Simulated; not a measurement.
# Magnetic state of GdOF from several starts, part 2 of 2

Aim: find out whether GdOF carries moments, and which collinear order costs least.

Plane-wave spin-polarised DFT; first run at PBEsol with U = 6 eV on Gd f; each input names its own settings.

So far. Step 3 (Run 2 (antiferro +−)): The run ends antiferromagnetic, with moments up to 6.86 μB, 0.383 meV an atom below the first run in free energy. Step 4 (Order 3, typed as antiferro q=(1/2,1/2,1/2) +−−+): The run ends antiferromagnetic, with moments up to 6.86 μB, 0.442 meV an atom below the first run in free energy.

In doubt: couplings from runs with rigid moments are approximate, which bears on exchange couplings and what follows from them.

## 5. Start 4: antiferro q=(0,1/2,1/2) +−−+

Level of this step: PBEsol with U = 6 eV on Gd f; plane-wave spin-polarised DFT, collinear, default PAW files, self-consistent single point.

A self-consistent run from these starting moments shows which magnetic state they lead to.

This order needs a doubled cell of 12 atoms.

This run holds the same structure in another cell (a 13.591 → 6.796 Å, b 13.032 → 13.591 Å, α 17.0 → 16.5°, β 16.5 → 29.0°, γ 16.5 → 33.0°).

input.yaml

```yaml
crystal:
  lattice:
    - [1.9303705887, 1.114499979, 6.41973403]
    - [-3.8607411774, 2.228999958, 12.83946806]
    - [-1.9303705887, -1.114499979, 12.83946806]
  atoms:
    - { symbol: Gd, position: [0.24153413, 0.0, 0.24153413], spin: 7.0 }
    - { symbol: Gd, position: [0.24153413, 0.5, 0.24153413], spin: -7.0 }
    - { symbol: Gd, position: [0.75846587, 0.0, 0.75846587], spin: -7.0 }
    - { symbol: Gd, position: [0.75846587, 0.5, 0.75846587], spin: 7.0 }
    - { symbol: O, position: [0.12183246, 0.0, 0.12183246] }
    - { symbol: O, position: [0.12183246, 0.5, 0.12183246] }
    - { symbol: O, position: [0.87816754, 0.0, 0.87816754] }
    - { symbol: O, position: [0.87816754, 0.5, 0.87816754] }
    - { symbol: F, position: [0.36995057, 0.0, 0.36995057] }
    - { symbol: F, position: [0.36995057, 0.5, 0.36995057] }
    - { symbol: F, position: [0.63004943, 0.0, 0.63004943] }
    - { symbol: F, position: [0.63004943, 0.5, 0.63004943] }
magnetization:
  spin_polarized: true
kpoints:
  mp_grid: { grid: [8, 4, 8] }
hamiltonian:
  xc: pbesol
  hubbard:
    sites: [{ species: Gd, l: f, u_eff: 6.0 }]
    projectors: ortho-atomic
scf:
  occupations: { method: fermi_dirac, width: 0.1 }
  lower_state_search: "off"
checkpoint:
  write: ground.run
  compress: false
  write_wavefunctions: false
  write_every: 100000
```

Run with:

```
> dft run input.yaml --threads 4 --pin off --max-ram 8192MiB --backend cpu --events-out ev --progress --plain --runs-dir out
```

Numbers of over 12 decimals in the logs are rounded to 6 here.

What it wrote:

```text
[...]
Crystal: 12 atoms, lattice volume = 165.737 Å³
Basis set: ecut = 420 eV, 3259 PW (Γ)
Bands: 92, of which v1, the nominal top of the filled ones, is band 62 counted from 1 (61 counted from 0)
Symmetry: 4 space group operations
[...]
k-points: 86 of 256
[...]
Starting moments: Σ|m| = 28 μB on 4 of 12 sites
[...]
Free energy (F): -42380.740888 eV
[...]
Internal energy: -42380.740888 eV  (E = F + TS)
E sigma→0 (E₀):  -42380.740888 eV
Fermi energy:    12.306038 eV
[...]
Occupation matrices written to <dir>
[key lines of the parts left out:]
SCF converged after 17 iterations
Magnetization: 0.0000 μB (62.0000 up, 62.0000 down)
```

It took 30 s on 4 threads of Intel Xeon Platinum 8488C (Sapphire Rapids), shared host; peak memory 2.5 GiB; 1.9 min of CPU time.

The run ends antiferromagnetic, with moments up to 6.86 μB, 0.215 meV an atom below the first run in free energy.

## 6. Order 5, typed as antiferro q=(0,0,1/2) +−+−

This order needs a doubled cell of 12 atoms.

This run holds the same structure in another cell (b 13.591 → 6.796 Å, c 13.032 → 13.591 Å, α 16.5 → 33.0°, β 29.0 → 33.0°).

input.yaml, the sections that differ from step 5:

```yaml
crystal:
  lattice:
    - [1.9303705887, 1.114499979, 6.41973403]
    - [-1.9303705887, 1.114499979, 6.41973403]
    - [0.0, -4.457999916, 12.83946806]
  atoms:
    - { symbol: Gd, position: [0.24153413, 0.24153413, 0.120767065], spin: 7.0 }
    - { symbol: Gd, position: [0.24153413, 0.24153413, 0.620767065], spin: -7.0 }
    - { symbol: Gd, position: [0.75846587, 0.75846587, 0.379232935], spin: 7.0 }
    - { symbol: Gd, position: [0.75846587, 0.75846587, 0.879232935], spin: -7.0 }
    - { symbol: O, position: [0.12183246, 0.12183246, 0.06091623] }
    - { symbol: O, position: [0.12183246, 0.12183246, 0.56091623] }
    - { symbol: O, position: [0.87816754, 0.87816754, 0.43908377] }
    - { symbol: O, position: [0.87816754, 0.87816754, 0.93908377] }
    - { symbol: F, position: [0.36995057, 0.36995057, 0.184975285] }
    - { symbol: F, position: [0.36995057, 0.36995057, 0.684975285] }
    - { symbol: F, position: [0.63004943, 0.63004943, 0.315024715] }
    - { symbol: F, position: [0.63004943, 0.63004943, 0.815024715] }
kpoints:
  mp_grid: { grid: [8, 8, 4] }
# magnetization, hamiltonian, scf, checkpoint: as in step 5
```

What it wrote:

```text
[...]
Crystal: 12 atoms, lattice volume = 165.737 Å³
Basis set: ecut = 420 eV, 3271 PW (Γ)
Bands: 92, of which v1, the nominal top of the filled ones, is band 62 counted from 1 (61 counted from 0)
Symmetry: 4 space group operations
[...]
k-points: 78 of 256
[...]
Starting moments: Σ|m| = 28 μB on 4 of 12 sites
[...]
Free energy (F): -42380.742509 eV
[...]
Internal energy: -42380.742509 eV  (E = F + TS)
E sigma→0 (E₀):  -42380.742509 eV
Fermi energy:    12.303505 eV
[...]
Occupation matrices written to <dir>
[key lines of the parts left out:]
SCF converged after 18 iterations
Magnetization: 0.0000 μB (62.0000 up, 62.0000 down)
```

The job ended after 26 s (4 threads; peak memory 2.2 GiB; 1.7 min of CPU time).

The run ends antiferromagnetic, with moments up to 6.86 μB, 0.350 meV an atom below the first run in free energy.

## 7. The states side by side

Lowest of the starts tried; no proof of the ground state. Ranking, by row:

```tsv
typed order	final state	order kept	energy over the lowest (meV an atom)	energy (meV a magnetic atom)	largest moment (μB)	net moment (μB a cell)	atoms
antiferro q=(1/2,1/2,1/2) +--+	antiferromagnetic	yes	0	0	6.858	0	12
antiferro +-	antiferromagnetic	yes	0.059	0.177	6.857	0	6
antiferro q=(0,0,1/2) +-+-	antiferromagnetic	yes	0.092	0.276	6.858	0	12
antiferro q=(0,1/2,1/2) +--+	antiferromagnetic	yes	0.227	0.681	6.857	0	12
ferro ++	ferromagnetic	yes	0.442	1.325	6.857	14	6
```

## 8. Against a Heisenberg model

Couplings from a run on the lowest state (rigid moments), the nearest shells, then any above a tenth of the largest J:

```tsv
pair	distance (Å)	mean J (meV)	range within the shell (meV)
Gd–Gd	3.64	-0.224	0
Gd–Gd	3.86	-0.0392	0
Gd–Gd	4.18	0.0248	0
Gd–Gd	5.31	-0.00124	0
Gd–Gd	5.69	-0.00104	0
Gd–Gd	6.56	2.4e-4	0
Gd–Gd	6.69	5.3e-4	0
Gd–Gd	6.80	1.6e-4	0
```

With E = −Σ J e·e over ordered pairs, summed pair by pair out to 10.13 Å, the orders cost (meV a magnetic atom):

```tsv
typed order	self-consistent	from the couplings
antiferro q=(1/2,1/2,1/2) +--+	0.0	0.0
antiferro +-	0.2	0.1
antiferro q=(0,0,1/2) +-+-	0.3	0.2
antiferro q=(0,1/2,1/2) +--+	0.7	0.6
ferro ++	1.3	1.4
```

## 9. Results

```
lowest state found                : antiferromagnetic (typed antiferro q=(1/2,1/2,1/2) +−−+)
largest site moment in that state : 6.86 μB
net moment a cell in that state   : 0 μB
next state                        : antiferromagnetic, 0.177 meV a magnetic atom higher
```

What this shows: Of the runs that finished, the antiferromagnetic state from the start «antiferro q=(1/2,1/2,1/2) +−−+» lies lowest, with moments up to 6.86 μB, 0.18 meV a magnetic atom below the next, another antiferromagnetic state. The two lowest states lie so close that the mesh, the functional or spin–orbit coupling could swap them. The moments on Gd change by no more than 1 % between the orders, so they keep their size. The couplings rank the orders as the self-consistent runs do; the largest miss is 0.0868 meV, on an order at 0.276 meV.

To bear in mind: Only 5 distinct end states were reached, which is no proof of the ground state: further patterns and wavevectors are not in the ranking. The cell is a computed entry of a database, at its computed volume; whether it is the phase that this substance takes at low temperature was not checked, so the results belong to this structure alone. The program's own search for lower states was off in the run that this rests on. The 4f shell is half filled, so it carries no orbital moment to first order.

[Logs and program files are shortened in this print: banners, set-up blocks, solver, clock and traceback lines can be left out without a mark of their own.]

[Logs are printed without paths, hosts, clocks, repeated set-up lines and the standing remarks that a program may print on its own settings, such as how far it seeks lower states.]

[Hosts, paths, dates, database ids (printed as entryN), source tags and the programs' standing remarks are cut or masked in the printed files.]

[Where a cell is said to come from a database of computed structures, the database is the Materials Project.]
